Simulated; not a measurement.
# Magnetic state of GdNi2As2 from several starts

Does GdNi2As2 prefer parallel or opposed moments?

Method: PBEsol with U = 6 eV on Gd f; plane-wave spin-polarised DFT, collinear, default PAW files, self-consistent single point.

This is a report of a sequence of runs, with most program output left out.

## 1. Set-up

It takes space group I4/mmm (No. 139, tetragonal). The conventional cell has a = 4.031 Å, b = 4.031 Å, c = 9.905 Å, α = 90.00°, β = 90.00°, γ = 90.00°. Nearest to Gd lie 10 As at 3.13 to 3.66 Å and 8 Ni at 3.19 Å. Ni has 4 As at 2.34 Å and 4 Ni at 2.85 Å and 4 Gd at 3.19 Å nearest. Nearest to As lie 4 Ni at 2.34 Å and 5 As at 2.59 to 3.70 Å and 5 Gd at 3.13 to 3.66 Å. Farther neighbours are not listed.

## 2. Start 1: ferro +++

The density is converged from the given moments; the state reached depends on that start.

All moments start parallel, the simplest order.

File input.yaml:

```yaml
crystal:
  lattice:
    - [-2.0156185341, 2.0156185341, 4.9523371611]
    - [2.0156185341, -2.0156185341, 4.9523371611]
    - [2.0156185341, 2.0156185341, -4.9523371611]
  atoms:
    - { symbol: Gd, position: [0.0, 0.0, 0.0], spin: 7.0 }
    - { symbol: Ni, position: [0.75, 0.25, 0.5], spin: 1.0 }
    - { symbol: Ni, position: [0.25, 0.75, 0.5], spin: 1.0 }
    - { symbol: As, position: [0.3693613, 0.3693613, 0.0] }
    - { symbol: As, position: [0.6306387, 0.6306387, 0.0] }
magnetization:
  spin_polarized: true
kpoints:
  mp_grid: { grid: [14, 14, 14] }
hamiltonian:
  xc: pbesol
  hubbard:
    sites: [{ species: Gd, l: f, u_eff: 6.0 }]
    projectors: ortho-atomic
scf:
  occupations: { method: fermi_dirac, width: 0.1 }
  lower_state_search: "off"
checkpoint:
  write: ground.run
  compress: false
  write_wavefunctions: false
  write_every: 100000
output:
  write_density: true
  write_potential: true
  elf: true
  volumetric_format: npy
```

Launch:

```bash
$ dft run input.yaml --threads 4 --pin off --max-ram 8192MiB --backend cpu --events-out ev --progress --plain --runs-dir out
```

The job ended after 26 s (4 threads of AMD EPYC 9R45, shared host; peak memory 1.9 GiB; 97 s of CPU time).

Site moment by atom:

```csv
atom,site moment (μB)
Gd1,7.08
Ni2,-0.03
Ni3,-0.03
As4,-0.02
As5,-0.02
```

The run ends ferromagnetic, with moments up to 7.08 μB; some typed moments fell under 0.15 μB.

Spin density in the ac plane of the conventional cell at fractional y = 0.000, with atoms of Gd and Ni and As within 0.2 Å of it.

Ten even steps from '0' (0 e/Å³) to '9' (13 e/Å³), each cell a mean:
```
74100000000025
10000000000000
00000000000000
00000000000000
00000000000000
00000000000000
00000000000000
00000000000000
00000000000000
00000000000000
00000000000000
00000000000000
00000000000000
00000000000000
00000000000000
00000000000000
00000000000000
00000000000000
00000000000000
00000000000000
00000000000000
00000000000000
31000000000002
95100000000027
```
Columns run along a (4.0 Å), rows up along c (9.9 Å), edges of the conventional cell, whose origin can differ from the input's. Atoms in or near the plane, at fractional coordinates: Gd at (0.00, 0.00), Ni at (0.50, 0.75), Ni at (0.50, 0.25), As at (0.00, 0.37), As at (0.00, 0.63).

Valence density in the ac plane of the conventional cell at fractional y = 0.000, with atoms of Gd and Ni and As within 0.2 Å of it. It is the smooth field of the valence electrons, not physical close to the nuclei.

Ten steps, logarithmic in the rise over the least value, from '0' (0 e/Å³) to '9' (43 e/Å³), each cell a mean:
```
66420000001356
44210000000134
11000000000001
00000011100000
00001356520000
00002699841000
21112589741111
64211234311135
97411000001258
76310000001247
32100000000112
11000000000011
11100000000011
43210000000124
87410000001258
86311111111257
43211356521123
11112699841111
00002589741000
00001234310000
00000000000000
22100000000012
55310000000245
76520000001357
```
Columns run along a (4.0 Å), rows up along c (9.9 Å), edges of the conventional cell, whose origin can differ from the input's. Atoms in or near the plane, at fractional coordinates: Gd at (0.00, 0.00), Ni at (0.50, 0.75), Ni at (0.50, 0.25), As at (0.00, 0.37), As at (0.00, 0.63).

ELF in the ac plane of the conventional cell at fractional y = 0.000, with atoms of Gd and Ni and As within 0.2 Å of it. It is the smooth field of the valence electrons, not physical close to the nuclei.

Ten even steps from '0' (0.09) to '9' (0.82), each cell a mean:
```
69961001003898
98620012100479
32101222210013
00011111111100
11111233211111
33311356421233
55531245422455
34662122114653
12675311246741
23676422357752
56664321235666
66542110123456
66543211124566
45665322346664
12676422357741
13674211126752
45642233213565
55421357421345
22211245421222
00111122211110
00011211121000
65300122210135
99840011101699
38971000003896
```
Columns run along a (4.0 Å), rows up along c (9.9 Å), edges of the conventional cell, whose origin can differ from the input's. Atoms in or near the plane, at fractional coordinates: Gd at (0.00, 0.00), Ni at (0.50, 0.75), Ni at (0.50, 0.25), As at (0.00, 0.37), As at (0.00, 0.63).

## 3. Start 2: ferri ++−

Opposed moments come next; the k mesh has the same density, so that energies compare.

Edit input.yaml of step 2 so:

```diff
@@ -8,3 +8,3 @@
     - { symbol: Ni, position: [0.75, 0.25, 0.5], spin: 1.0 }
-    - { symbol: Ni, position: [0.25, 0.75, 0.5], spin: 1.0 }
+    - { symbol: Ni, position: [0.25, 0.75, 0.5], spin: -1.0 }
     - { symbol: As, position: [0.3693613, 0.3693613, 0.0] }
@@ -28,6 +28 @@
   write_every: 100000
-output:
-  write_density: true
-  write_potential: true
-  elf: true
-  volumetric_format: npy
```

The job ended after 42 s (4 threads; peak memory 1.9 GiB; 2.7 min of CPU time).

Site moment by atom:

```csv
atom,site moment (μB)
Gd1,7.08
Ni2,-0.03
Ni3,-0.03
As4,-0.02
As5,-0.02
```

The run ends ferromagnetic, with moments up to 7.08 μB; some typed moments fell under 0.15 μB.

## 4. Start 3: antiferro q=(0,0,1/2) +−+−+−

Wavevectors q are in fractions of the reciprocal vectors of the first cell as typed.

This order needs a doubled cell of 10 atoms.

input.yaml, the sections that differ from step 3:

```yaml
crystal:
  lattice:
    - [-2.0156185341, 2.0156185341, 4.9523371611]
    - [2.0156185341, -2.0156185341, 4.9523371611]
    - [4.0312370682, 4.0312370682, -9.9046743222]
  atoms:
    - { symbol: Gd, position: [0.0, 0.0, 0.0], spin: 7.0 }
    - { symbol: Gd, position: [0.0, 0.0, 0.5], spin: -7.0 }
    - { symbol: Ni, position: [0.75, 0.25, 0.25], spin: 1.0 }
    - { symbol: Ni, position: [0.75, 0.25, 0.75], spin: -1.0 }
    - { symbol: Ni, position: [0.25, 0.75, 0.25], spin: 1.0 }
    - { symbol: Ni, position: [0.25, 0.75, 0.75], spin: -1.0 }
    - { symbol: As, position: [0.3693613, 0.3693613, 0.0] }
    - { symbol: As, position: [0.3693613, 0.3693613, 0.5] }
    - { symbol: As, position: [0.6306387, 0.6306387, 0.0] }
    - { symbol: As, position: [0.6306387, 0.6306387, 0.5] }
kpoints:
  mp_grid: { grid: [14, 14, 7] }
# magnetization, hamiltonian, scf, checkpoint: as in step 3
```

It took 76 s on 4 threads; peak memory 5.3 GiB; 4.9 min of CPU time.

Site moment by atom:

| atom | site moment (μB) |
| --- | --- |
| Gd1 | 7.09 |
| Gd2 | -7.09 |
| Ni3 | 0.00 |
| Ni4 | 0.00 |
| Ni5 | 0.00 |
| Ni6 | 0.00 |
| As7 | 0.00 |
| As8 | 0.00 |
| As9 | 0.00 |
| As10 | 0.00 |

The run ends antiferromagnetic, with moments up to 7.09 μB; some typed moments fell under 0.15 μB, 0.456 meV an atom below the first run in free energy.

## 5. Order 4, typed as antiferro q=(1/2,1/2,1/2) +−+−+−

The cell is doubled to 10 atoms to hold this order.

This run holds the same structure in another cell (a 5.714 → 11.428 Å, b 5.714 → 9.905 Å, c 11.428 → 4.031 Å, α 138.7 → 90.0°, β 138.7 → 69.3°, γ 59.8 → 29.9°).

input.yaml, the sections that differ from step 4:

```yaml
crystal:
  lattice:
    - [-4.0312370682, 4.0312370682, 9.9046743222]
    - [0.0, 0.0, 9.9046743222]
    - [0.0, 4.0312370682, 0.0]
  atoms:
    - { symbol: Gd, position: [0.0, 0.0, 0.0], spin: 7.0 }
    - { symbol: Gd, position: [0.5, 0.0, 0.0], spin: -7.0 }
    - { symbol: Ni, position: [0.0, 0.25, 0.5], spin: 1.0 }
    - { symbol: Ni, position: [0.5, 0.25, 0.5], spin: -1.0 }
    - { symbol: Ni, position: [0.5, 0.75, 0.5], spin: 1.0 }
    - { symbol: Ni, position: [0.0, 0.75, 0.5], spin: -1.0 }
    - { symbol: As, position: [0.0, 0.3693613, 0.0] }
    - { symbol: As, position: [0.5, 0.3693613, 0.0] }
    - { symbol: As, position: [0.0, 0.6306387, 0.0] }
    - { symbol: As, position: [0.5, 0.6306387, 0.0] }
kpoints:
  mp_grid: { grid: [7, 14, 14] }
# magnetization, hamiltonian, scf, checkpoint: as in step 4
```

Wall time 44 s (4 threads); peak memory 3.6 GiB.

The run ends antiferromagnetic, with moments up to 7.09 μB; some typed moments fell under 0.15 μB, 0.418 meV an atom below the first run in free energy.

## 6. Order 5, typed as antiferro q=(0,1/2,0) +−+−+−

This order needs a doubled cell of 10 atoms.

This run holds the same structure in another cell (a 11.428 → 5.714 Å, b 9.905 → 11.428 Å, c 4.031 → 5.714 Å, α 90.0 → 138.7°, β 69.3 → 138.7°, γ 29.9 → 59.8°).

input.yaml, the sections that differ from step 5:

```yaml
crystal:
  lattice:
    - [-2.0156185341, 2.0156185341, 4.9523371611]
    - [4.0312370682, -4.0312370682, 9.9046743222]
    - [2.0156185341, 2.0156185341, -4.9523371611]
  atoms:
    - { symbol: Gd, position: [0.0, 0.0, 0.0], spin: 7.0 }
    - { symbol: Gd, position: [0.0, 0.5, 0.0], spin: -7.0 }
    - { symbol: Ni, position: [0.75, 0.125, 0.5], spin: 1.0 }
    - { symbol: Ni, position: [0.75, 0.625, 0.5], spin: -1.0 }
    - { symbol: Ni, position: [0.25, 0.375, 0.5], spin: 1.0 }
    - { symbol: Ni, position: [0.25, 0.875, 0.5], spin: -1.0 }
    - { symbol: As, position: [0.3693613, 0.18468065, 0.0] }
    - { symbol: As, position: [0.3693613, 0.68468065, 0.0] }
    - { symbol: As, position: [0.6306387, 0.31531935, 0.0] }
    - { symbol: As, position: [0.6306387, 0.81531935, 0.0] }
kpoints:
  mp_grid: { grid: [14, 7, 14] }
# magnetization, hamiltonian, scf, checkpoint: as in step 5
```

It took 2.3 min on 4 threads; peak memory 7.2 GiB.

The run ends antiferromagnetic, with moments up to 7.09 μB; some typed moments fell under 0.15 μB, 0.838 meV an atom below the first run in free energy.

## 7. Ranking

Lowest of the starts tried; no proof of the ground state; magnetic atoms are those with over 0.25 μB in the lowest state with moments; «order kept» is no where a typed moment turned over or fell under 0.15 μB. Ranking, by row:

| typed order | final state | order kept | energy over the lowest (meV an atom) | energy (meV a magnetic atom) | largest moment (μB) | net moment (μB a cell) | atoms |
| --- | --- | --- | --- | --- | --- | --- | --- |
| antiferro q=(0,1/2,0) +-+-+- | antiferromagnetic | no | 0 | 0 | 7.094 | 0 | 10 |
| antiferro q=(0,0,1/2) +-+-+- | antiferromagnetic | no | 0.382 | 1.91 | 7.09 | 0 | 10 |
| antiferro q=(1/2,1/2,1/2) +-+-+- | antiferromagnetic | no | 0.42 | 2.099 | 7.089 | 0 | 10 |
| ferri ++- | ferromagnetic | no | 0.837 | 4.187 | 7.081 | 7.075 | 5 |
| ferro +++ | ferromagnetic | no | 0.838 | 4.19 | 7.081 | 7.075 | 5 |

## 8. Summary of results

```json
{
 "lowest state found": "antiferromagnetic (typed antiferro q=(0,1/2,0) +−+−+−)",
 "largest site moment in that state": "7.09 μB",
 "net moment a cell in that state": "0 μB",
 "next state": "antiferromagnetic, 1.91 meV a magnetic atom higher"
}
```

In words: Of the runs that finished, the antiferromagnetic state from the start «antiferro q=(0,1/2,0) +−+−+−» lies lowest, with moments up to 7.09 μB, 1.9 meV a magnetic atom below the next, another antiferromagnetic state. The two lowest states lie so close that the mesh, the functional or spin–orbit coupling could swap them.

**Limits.** Only free energies at a smearing of 0.1 eV are compared; with states at the Fermi level the differences shift at zero width. Only 4 distinct end states were reached, which is no proof of the ground state: further patterns and wavevectors are not in the ranking. The cell is a computed entry of a database, at its computed volume; whether it is the phase that this substance takes at low temperature was not checked, so the results belong to this structure alone. The program's own search for lower states was off in the run that this rests on. The 4f shell is half filled, so it carries no orbital moment to first order.

[Logs and program files are shortened in this print: banners, set-up blocks, solver, clock and traceback lines can be left out without a mark of their own.]

[Logs are printed without paths, hosts, clocks, repeated set-up lines and the standing remarks that a program may print on its own settings, such as how far it seeks lower states.]

[Hosts, paths, dates, database ids (printed as entryN), source tags and the programs' standing remarks are cut or masked in the printed files.]

[Where a cell is said to come from a database of computed structures, the database is the Materials Project.]
